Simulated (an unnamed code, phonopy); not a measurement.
## Quasi-harmonic thermodynamics of LiH (Fm-3m)

Aim: the lattice, expansion, heat capacity and bulk modulus of LiH as it warms.

Measurements to reproduce:
- heat capacity C_P per formula unit 28.1 J/mol/K and bulk modulus 33.7 GPa near room temperature (given in “High-Throughput Prediction of Finite-Temperature Properties using the Quasi-Harmonic Approximation”, 2016, arXiv:1603.06924)

Method: DFT LDA, scalar-relativistic, plane waves, PAW, in the unnamed code.

Report form: the programs' logs are mostly left out.

The database entry behind the starting cell differs from later determinations by our own check (the deuteride, about 0.2 % short), so it need not match the best structure at ambient conditions.

### Step 1. The structure

The structure is cubic, space group Fm-3m (No. 225). The conventional cell has a = 4.074 Å, b = 4.074 Å, c = 4.074 Å, α = 90.00°, β = 90.00°, γ = 90.00°. Nearest to Li lie 6 H at 2.04 Å. H has 6 Li at 2.04 Å nearest. Farther neighbours are not listed.

### Step 2. Probe on a coarse mesh

Before spending time, one coarse run tells the gap and the pressure of the starting cell.

Contents of input.yaml:

```yaml
crystal:
  lattice:
    - [0.0, 2.03675, 2.03675]
    - [2.03675, 0.0, 2.03675]
    - [2.03675, 2.03675, 0.0]
  atoms:
    - { symbol: Li, position: [0.0, 0.0, 0.0] }
    - { symbol: H, position: [0.5, 0.5, 0.5] }
kpoints:
  mp_grid: { grid: [8, 8, 8] }
hamiltonian:
  xc: lda
scf:
  occupations: { method: gaussian, width: 0.1 }
output:
  forces: true
  stress: true
  eigenvalues: true
```

Run with:

```console
dft run input.yaml --threads 4 --pin off --max-ram 16384MiB --backend cpu --events-out ev --progress --plain --runs-dir out
```

Elapsed: 1.4 s, on 4 threads of Intel Xeon Platinum 8559C (Emerald Rapids), shared host; peak memory 0.29 GiB.

This step gave:

```yaml
pressure: -4.081 GPa
gap_on_the_k_mesh: 2.656 eV
volume_per_atom: 8.449 Å³
```

The start is under -4.1 GPa at this level and looks like an insulator or semiconductor on this mesh.

### Step 3. Finding the static equilibrium

Phonons are second derivatives about a minimum, so cell and atoms are relaxed first, inside the symmetry of the start.

input.yaml, the sections that differ from step 2:

```yaml
kpoints:
  mp_grid: { grid: [10, 10, 10] }
scf:
  occupations: { method: gaussian, width: 0.02 }
relax:
  adjacent_minimum: "off"
  f_tol: 0.005
  max_steps: 80
  cell: { stress_tol: 0.05 }
# crystal, hamiltonian, output: as in step 2
```

Run time: 0.9 s. Hardware: 4 threads; peak memory 0.33 GiB; 2.2 s of CPU time.

Step by step:

| step | energy less that of the first step (eV) | largest force component (eV/Å) | pressure (GPa) | volume (Å³) |
| --- | --- | --- | --- | --- |
| 1 | 0.0000 | 0.0000 | -4.09 | 16.90 |
| 2 | -0.0264 | 0.0000 | -1.16 | 15.40 |
| 3 | -0.0284 | 0.0000 | 0.19 | 14.88 |
| 4 | -0.0284 | 0.0000 | -0.01 | 14.95 |
| 5* | -0.0274 | 0.0000 | -0.05 | 14.95 |

Relaxation steps marked * repeat the geometry before them on a plane-wave basis chosen anew for their cell, so energy and pressure can jump there.

Forces are held to the 48 operations that the run works with; a distortion that breaks them can't arise in this run.

| conventional cell, symmetrised | before | after | change |
| --- | --- | --- | --- |
| a (Å) | 4.074 | 3.911 | -4.0 % |
| b (Å) | 4.074 | 3.911 | -4.0 % |
| c (Å) | 4.074 | 3.911 | -4.0 % |
| volume (Å³/atom) | 8.45 | 7.48 | -11.5 % |

The relaxed structure:

```xyz
2
Lattice="0.0000 1.9553 1.9553 1.9553 0.0000 1.9553 1.9553 1.9553 0.0000" Properties=species:S:1:pos:R:3 pbc="T T T"
Li    0.0000    0.0000    0.0000
H     1.9553    1.9553    1.9553
```

Numbers from this step:

* pressure: -0.04971 GPa
* gap on the k-mesh: 2.541 eV
* volume per atom: 7.475 Å³

The relaxation ends with a pressure of -0.05 GPa.

### Step 4. A second relaxation

The relaxation is run once more from where the first one ended, as the script does after a large change of volume or of the gap, with mesh and occupations reviewed.

input.yaml, the sections that differ from step 3:

```yaml
crystal:
  lattice:
    - [0.0, 1.9552887238, 1.9552887238]
    - [1.9552887238, 0.0, 1.9552887238]
    - [1.9552887238, 1.9552887238, 0.0]
  atoms:
    - { symbol: Li, position: [0.0, 0.0, 0.0] }
    - { symbol: H, position: [0.5, 0.5, 0.5] }
output:
  forces: true
  stress: true
  eigenvalues: true
  write_density: true
  write_potential: true
  elf: true
  volumetric_format: npy
# kpoints, hamiltonian, scf, relax: as in step 3
```

The job ended after 1.7 s (4 threads; peak memory 0.32 GiB; 2.4 s of CPU time).

Little changed from the start: no atom moved by 0.005 Å and no cell edge by 0.1 %.

Valence density in the ac plane of the conventional cell at fractional y = 0.000, with atoms of Li and H within 0.2 Å of it. It is the smooth field of the valence electrons, not physical close to the nuclei.

Ten steps, logarithmic in the rise over the least value, from '0' (0.1 e/Å³) to '9' (7.9 e/Å³), each cell a mean:
```
97302355421058
64001233320025
10000122110000
11000001000001
32100033200122
54210478620134
65311699831235
54210589730235
33200256400123
21100001000012
10000011100000
32001223210003
86201345421047
98312356531169
```
Columns run along a (3.9 Å), rows up along c (3.9 Å), edges of the conventional cell, whose origin can differ from the input's. Atoms in or near the plane, at fractional coordinates: Li at (0.00, 0.00), Li at (0.50, 0.50), H at (0.50, 0.00), H at (0.00, 0.50).

Electrostatic potential energy in the ac plane of the conventional cell at fractional y = 0.000, with atoms of Li and H within 0.2 Å of it. With pseudopotentials it is smooth inside the atoms' cores, unlike the true potential.

Ten even steps from '0' (-36 eV) to '9' (4 eV), each cell a mean:
```
13699841699852
46899988999975
88999999999998
99999999999999
99999866789999
47998632479996
04998410269981
16998521369984
89999754689998
99999988899999
99999999999999
67899999999986
24799964799863
02699810499841
```
Columns run along a (3.9 Å; values clipped at the 3rd and 97th percentile), rows up along c (3.9 Å), edges of the conventional cell, whose origin can differ from the input's. Atoms in or near the plane, at fractional coordinates: Li at (0.00, 0.00), Li at (0.50, 0.50), H at (0.50, 0.00), H at (0.00, 0.50).

ELF in the ac plane of the conventional cell at fractional y = 0.000, with atoms of Li and H within 0.2 Å of it. It is the smooth field of the valence electrons, not physical close to the nuclei.

Ten even steps from '_' (0.51 × 1e-1) to '@' (9.99 × 1e-1), each cell a mean:
```
@@**__..##@@@@@@@@@@++__--%%
--..__..**@@@@@@@@%%==____--
______..--**##%%##++::______
++++--................::==++
@@@@##--______..____..++%%@@
@@@@@@++__..**##==__..##@@@@
@@@@@@++__--@@@@##....%%@@@@
@@@@@@++__--%%@@**__..##@@@@
@@@@%%==____----..__..**@@@@
%%##++::____________..--**##
........::==++++++--........
..____..++%%@@@@@@##--______
##==__..##@@@@@@@@@@++__..**
@@##....%%@@@@@@@@@@++__--@@
```
Columns run along a (3.9 Å), rows up along c (3.9 Å), edges of the conventional cell, whose origin can differ from the input's. Atoms in or near the plane, at fractional coordinates: Li at (0.00, 0.00), Li at (0.50, 0.50), H at (0.50, 0.00), H at (0.00, 0.50).

### Step 5. Tight relaxation

The thresholds are tightened for a last relaxation ahead of the phonons, and where mesh or smearing change with them the cell follows.

input.yaml, the sections that differ from step 4:

```yaml
kpoints:
  mp_grid: { grid: [12, 12, 12] }
scf:
  occupations: { method: fixed }
output:
  forces: true
  stress: true
  eigenvalues: true
relax:
  adjacent_minimum: "off"
  f_tol: 0.001
  max_steps: 60
  cell: { stress_tol: 0.01 }
# crystal, hamiltonian: as in step 4
```

Run time: 0.77 s. Hardware: 4 threads; peak memory 0.33 GiB.

Little changed from the start: no atom moved by 0.005 Å and no cell edge by 0.1 %.

This step gave:

- pressure: -6.43e-4 GPa
- gap on the k-mesh: 2.540 eV
- volume per atom: 7.466 Å³

The residual pressure is -6.4e-4 GPa, small enough for phonons.

### Step 6. Phonons on strained cells, cutoff 487.2 eV, k-mesh 12×12×12

The study relaxes the crystal at several strains, solves the phonons on some of them and minimises the free energy at each temperature (static energy, vibrations, the electrons in a metal, and PV under a set pressure); the q-mesh sets how far the force constants reach.

input.yaml, the sections that differ from step 5:

```yaml
crystal:
  lattice:
    - [0.0, 1.9544637569, 1.9544637569]
    - [1.9544637569, 0.0, 1.9544637569]
    - [1.9544637569, 1.9544637569, 0.0]
  atoms:
    - { symbol: Li, position: [0.0, 0.0, 0.0] }
    - { symbol: H, position: [0.5, 0.5, 0.5] }
output:
  eigenvalues: true
phonons:
  method: dfpt
  qmesh: [2, 2, 2]
  temperatures: { t_max: 500.0, t_step: 25 }
  thermal_expansion: {}
# kpoints, hamiltonian, scf: as in step 5
# relax: removed
```

Run time: 32 s. Hardware: 4 threads; peak memory 0.54 GiB; 98 s of CPU time.

Numbers from this step:

```yaml
pressure: -0.01511 GPa
volume_expansion_coefficient_at_298_k: 97.48 1e-6/K
c_p_at_298_k: 14.35 J/mol-atom/K
entropy_at_298_k: 9.638 J/mol-atom/K
isothermal_bulk_modulus_at_298_k: 33.58 GPa
grueneisen_parameter_at_298_k: 1.142
volume_at_298_k: 8.043 Å³/atom
principal_linear_expansion_coefficients_at_298_k: 32.49, 32.49, 32.49 1e-6/K
```

Strained cells of the study; zero-point energy where phonons were solved; the pressures are stresses at a fixed cutoff and can carry an offset from the finite basis. Expansion cells, by row:

| cell | \|a\| (Å) | \|b\| (Å) | \|c\| (Å) | V (Å³/atom) | E - E_lowest (meV/atom) | pressure, compression positive (GPa) | gap (eV) | zero-point energy (meV/atom) |
| --- | --- | --- | --- | --- | --- | --- | --- | --- |
| 1 | 2.764 | 2.764 | 2.764 | 7.466 | 0 | -0.04 | 2.54 | - |
| 2 | 2.786 | 2.786 | 2.786 | 7.646 | 0.553 | -0.971 | 2.565 | - |
| 3 | 2.742 | 2.742 | 2.742 | 7.29 | 0.53 | 0.969 | 2.514 | - |
| 4 | 2.764 | 2.764 | 2.764 | 7.464 | 0 | -0.03 | 2.539 | 117.3 |
| 5 | 2.778 | 2.778 | 2.778 | 7.577 | 0.215 | -0.622 | 2.555 | 115.6 |
| 6 | 2.789 | 2.789 | 2.789 | 7.667 | 0.676 | -1.068 | 2.567 | 114.2 |
| 7 | 2.814 | 2.814 | 2.814 | 7.875 | 2.66 | -2.016 | 2.593 | 111.2 |
| 8 | 2.839 | 2.839 | 2.839 | 8.088 | 5.905 | -2.878 | 2.618 | 108.2 |
| 9 | 2.864 | 2.864 | 2.864 | 8.308 | 10.36 | -3.66 | 2.642 | 105.2 |
| 10 | 2.89 | 2.89 | 2.89 | 8.533 | 15.99 | -4.369 | 2.664 | 102.2 |
| 11 | 2.736 | 2.736 | 2.736 | 7.244 | 0.852 | 1.247 | 2.507 | - |
| 12 | 2.75 | 2.75 | 2.75 | 7.353 | 0.212 | 0.592 | 2.523 | - |
| 13 | 2.913 | 2.913 | 2.913 | 8.739 | 21.97 | -4.942 | 2.683 | - |

Quasi-harmonic; a, b, c are the run's own cell vectors. Expansion, by row:

| T (K) | a (Å) | b (Å) | c (Å) | alpha (deg) | beta (deg) | gamma (deg) | cell volume (Å³/cell) | alpha_a (1e-6/K) | alpha_b (1e-6/K) | alpha_c (1e-6/K) | alpha_V (1e-6/K) | C_P (J/mol-atom/K) | C_V (J/mol-atom/K) | S (J/mol-atom/K) | B_T (GPa) | B_S (GPa) | Grueneisen | extrapolation | fit error (1e-6/K) |
| --- | --- | --- | --- | --- | --- | --- | --- | --- | --- | --- | --- | --- | --- | --- | --- | --- | --- | --- | --- |
| 0 | 2.822 | 2.822 | 2.822 | 60 | 60 | 60 | 15.88 | 0 | 0 | 0 | 0 | 0 | 0 | 0 | 35.91 | 35.91 | - | 0 | 0 |
| 25 | 2.822 | 2.822 | 2.822 | 60 | 60 | 60 | 15.88 | 0.03 | 0.03 | 0.03 | 0.1 | 0.019 | 0.019 | 0.005 | 35.91 | 35.91 | 0.916 | 0 | 0 |
| 50 | 2.822 | 2.822 | 2.822 | 60 | 60 | 60 | 15.88 | 0.61 | 0.61 | 0.61 | 1.83 | 0.288 | 0.288 | 0.071 | 35.9 | 35.9 | 1.092 | 0 | 0 |
| 75 | 2.822 | 2.822 | 2.822 | 60 | 60 | 60 | 15.89 | 2.9 | 2.9 | 2.9 | 8.7 | 1.302 | 1.301 | 0.352 | 35.86 | 35.89 | 1.147 | 0 | 0 |
| 100 | 2.822 | 2.822 | 2.822 | 60 | 60 | 60 | 15.89 | 6.46 | 6.46 | 6.46 | 19.37 | 2.873 | 2.867 | 0.935 | 35.78 | 35.86 | 1.157 | 0 | 0.01 |
| 125 | 2.823 | 2.823 | 2.823 | 60 | 60 | 60 | 15.9 | 10.3 | 10.3 | 10.3 | 30.89 | 4.574 | 4.553 | 1.759 | 35.63 | 35.79 | 1.157 | 0 | 0.01 |
| 150 | 2.824 | 2.824 | 2.824 | 60 | 60 | 60 | 15.92 | 14.01 | 14.01 | 14.01 | 42.04 | 6.22 | 6.175 | 2.74 | 35.44 | 35.7 | 1.156 | 0 | 0.01 |
| 175 | 2.825 | 2.825 | 2.825 | 60 | 60 | 60 | 15.94 | 17.53 | 17.53 | 17.53 | 52.6 | 7.78 | 7.698 | 3.817 | 35.21 | 35.58 | 1.154 | 0 | 0.01 |
| 200 | 2.826 | 2.826 | 2.826 | 60 | 60 | 60 | 15.96 | 20.88 | 20.88 | 20.88 | 62.64 | 9.262 | 9.13 | 4.953 | 34.94 | 35.44 | 1.152 | 0 | 0.02 |
| 225 | 2.828 | 2.828 | 2.828 | 60 | 60 | 60 | 15.99 | 24.06 | 24.06 | 24.06 | 72.19 | 10.67 | 10.47 | 6.126 | 34.63 | 35.28 | 1.149 | 0 | 0.02 |
| 250 | 2.829 | 2.829 | 2.829 | 60 | 60 | 60 | 16.02 | 27.09 | 27.09 | 27.09 | 81.28 | 12 | 11.73 | 7.32 | 34.3 | 35.1 | 1.146 | 0 | 0.02 |
| 275 | 2.831 | 2.831 | 2.831 | 60 | 60 | 60 | 16.05 | 29.97 | 29.97 | 29.97 | 89.9 | 13.26 | 12.89 | 8.523 | 33.94 | 34.9 | 1.144 | 0 | 0.02 |
| 298.1 | 2.833 | 2.833 | 2.833 | 60 | 60 | 60 | 16.09 | 32.49 | 32.49 | 32.49 | 97.48 | 14.35 | 13.88 | 9.638 | 33.58 | 34.7 | 1.142 | 0 | 0.03 |
| 300 | 2.834 | 2.834 | 2.834 | 60 | 60 | 60 | 16.09 | 32.69 | 32.69 | 32.69 | 98.07 | 14.43 | 13.96 | 9.727 | 33.55 | 34.68 | 1.142 | 0 | 0.03 |
| 325 | 2.836 | 2.836 | 2.836 | 60 | 60 | 60 | 16.13 | 35.27 | 35.27 | 35.27 | 105.8 | 15.52 | 14.94 | 10.93 | 33.15 | 34.45 | 1.14 | 0 | 0.03 |
| 350 | 2.839 | 2.839 | 2.839 | 60 | 60 | 60 | 16.17 | 37.72 | 37.72 | 37.72 | 113.2 | 16.54 | 15.82 | 12.11 | 32.72 | 34.2 | 1.14 | 0 | 0.03 |
| 375 | 2.841 | 2.841 | 2.841 | 60 | 60 | 60 | 16.22 | 40.05 | 40.05 | 40.05 | 120.1 | 17.48 | 16.62 | 13.29 | 32.28 | 33.94 | 1.14 | 0 | 0.03 |
| 400 | 2.844 | 2.844 | 2.844 | 60 | 60 | 60 | 16.27 | 42.28 | 42.28 | 42.28 | 126.8 | 18.35 | 17.35 | 14.44 | 31.82 | 33.66 | 1.14 | 0 | 0.04 |
| 425 | 2.847 | 2.847 | 2.847 | 60 | 60 | 60 | 16.32 | 44.42 | 44.42 | 44.42 | 133.3 | 19.16 | 18 | 15.58 | 31.35 | 33.37 | 1.141 | 0 | 0.04 |
| 450 | 2.851 | 2.851 | 2.851 | 60 | 60 | 60 | 16.38 | 46.49 | 46.49 | 46.49 | 139.5 | 19.91 | 18.58 | 16.7 | 30.86 | 33.07 | 1.142 | 0 | 0.04 |
| 475 | 2.854 | 2.854 | 2.854 | 60 | 60 | 60 | 16.44 | 48.51 | 48.51 | 48.51 | 145.5 | 20.62 | 19.11 | 17.79 | 30.36 | 32.76 | 1.144 | 0 | 0.05 |
| 500 | 2.858 | 2.858 | 2.858 | 60 | 60 | 60 | 16.5 | 50.5 | 50.5 | 50.5 | 151.5 | 21.29 | 19.58 | 18.87 | 29.84 | 32.44 | 1.147 | 0 | 0.05 |

The expansion coefficient by temperature; values in 1e-6/K:

| temperature (K) | volume | principal 1 |
| --- | --- | --- |
| 0 | 0 | 0 |
| 25 | 0.1 | 0.03 |
| 50 | 1.83 | 0.61 |
| 75 | 8.7 | 2.9 |
| 100 | 19.4 | 6.46 |
| 125 | 30.9 | 10.3 |
| 150 | 42.0 | 14.0 |
| 175 | 52.6 | 17.5 |
| 200 | 62.6 | 20.9 |
| 225 | 72.2 | 24.1 |
| 250 | 81.3 | 27.1 |
| 275 | 89.9 | 30.0 |
| 298 | 97.5 | 32.5 |
| 300 | 98.1 | 32.7 |
| 325 | 106 | 35.3 |
| 350 | 113 | 37.7 |
| 375 | 120 | 40.0 |
| 400 | 127 | 42.3 |
| 425 | 133 | 44.4 |
| 450 | 139 | 46.5 |
| 475 | 146 | 48.5 |
| 500 | 152 | 50.5 |

At 298 K the volume expansion is 97.5 × 10⁻⁶/K and B_T is 33.6 GPa. The log warns that this q-mesh is too narrow, so the figure can be far off. The program raised the cutoff to 487.2 eV by itself: with no cutoff typed, the study takes about 1.16 times the default for its relaxations and scales it with the volume for the phonons.

### Step 7. Free-energy fit

This step: DFT LDA, scalar-relativistic, plane waves, PAW (phonopy 4.10.0).

This step gave:

```
volume expansion coefficient at 300 K : 98.06 1e-6/K
isothermal bulk modulus at 300 K      : 33.55 GPa
C_P at 300 K                          : 14.42 J/mol-atom/K
Grüneisen parameter at 300 K          : 1.141
```

Table of energy (each curve on its own zero) by volume; values in meV/atom:

| volume (Å³/atom) | static | F at 0 K | F at 300 K | F at 500 K |
| --- | --- | --- | --- | --- |
| 7.464 | 0 | 6.76 | 8.01 | 10.3 |
| 7.577 | 0.22 | 5.25 | 6.22 | 7.95 |
| 7.667 | 0.68 | 4.35 | 5.09 | 6.4 |
| 7.875 | 2.66 | 3.29 | 3.48 | 3.78 |
| 8.088 | 5.91 | 3.52 | 3.12 | 2.38 |
| 8.308 | 10.4 | 4.99 | 3.96 | 2.11 |
| 8.533 | 16.0 | 7.65 | 5.93 | 2.93 |

Phonopy-qha, vinet fit of F(V) at each temperature. Qha vinet, by row:

| T (K) | fitted volume (Å³/atom) | alpha_V (1e-6/K) | B_T (GPa) | C_P (J/mol-atom/K) | Grueneisen |
| --- | --- | --- | --- | --- | --- |
| 75 | 7.943 | 9.34 | 35.87 | 1.299 | 1.231 |
| 100 | 7.946 | 19.49 | 35.78 | 2.842 | 1.164 |
| 125 | 7.951 | 30.82 | 35.64 | 4.542 | 1.155 |
| 150 | 7.958 | 41.94 | 35.45 | 6.196 | 1.154 |
| 175 | 7.968 | 52.52 | 35.21 | 7.764 | 1.153 |
| 200 | 7.979 | 62.57 | 34.94 | 9.249 | 1.151 |
| 225 | 7.993 | 72.13 | 34.63 | 10.66 | 1.148 |
| 250 | 8.008 | 81.23 | 34.3 | 11.99 | 1.146 |
| 275 | 8.025 | 89.87 | 33.93 | 13.25 | 1.143 |
| 300 | 8.044 | 98.06 | 33.55 | 14.42 | 1.141 |
| 325 | 8.065 | 105.8 | 33.14 | 15.52 | 1.14 |
| 350 | 8.087 | 113.2 | 32.71 | 16.53 | 1.14 |
| 375 | 8.11 | 120.2 | 32.27 | 17.48 | 1.14 |
| 400 | 8.136 | 126.9 | 31.81 | 18.35 | 1.14 |
| 425 | 8.162 | 133.3 | 31.34 | 19.16 | 1.141 |
| 450 | 8.19 | 139.6 | 30.85 | 19.92 | 1.143 |
| 475 | 8.219 | 145.6 | 30.36 | 20.62 | 1.145 |

Table of volume expansion coefficient by temperature; values in 1e-6/K:

| temperature (K) | phonopy-qha, Vinet | unnamed code's own study |
| --- | --- | --- |
| 75 | 9.34 | 8.7 |
| 100 | 19.5 | 19.4 |
| 125 | 30.8 | 30.9 |
| 150 | 41.9 | 42.0 |
| 175 | 52.5 | 52.6 |
| 200 | 62.6 | 62.6 |
| 225 | 72.1 | 72.2 |
| 250 | 81.2 | 81.3 |
| 275 | 89.9 | 89.9 |
| 300 | 98.1 | 98.1 |
| 325 | 106 | 106 |
| 350 | 113 | 113 |
| 375 | 120 | 120 |
| 400 | 127 | 127 |
| 425 | 133 | 133 |
| 450 | 140 | 139 |
| 475 | 146 | 146 |

The fit gives a volume expansion of 98.1 × 10⁻⁶/K at 300 K, against 97.5 at 298 K from the study itself, whose static fit uses more cells.

[end of part 1 of 2]

[Logs are printed without paths, hosts, clocks, repeated set-up lines and the standing remarks that a program may print on its own settings, such as how far it seeks lower states.]

[Hosts, paths, dates, database ids (printed as entryN), source tags and the programs' standing remarks are cut or masked in the printed files.]

[A step with changed settings may run another functional than the one named; its input shows which.]

[Pressures of single members of a volume series are the stress at the run's cutoff; with an incomplete basis they can lie off −dE/dV of the same runs, and they are not shown converged.]
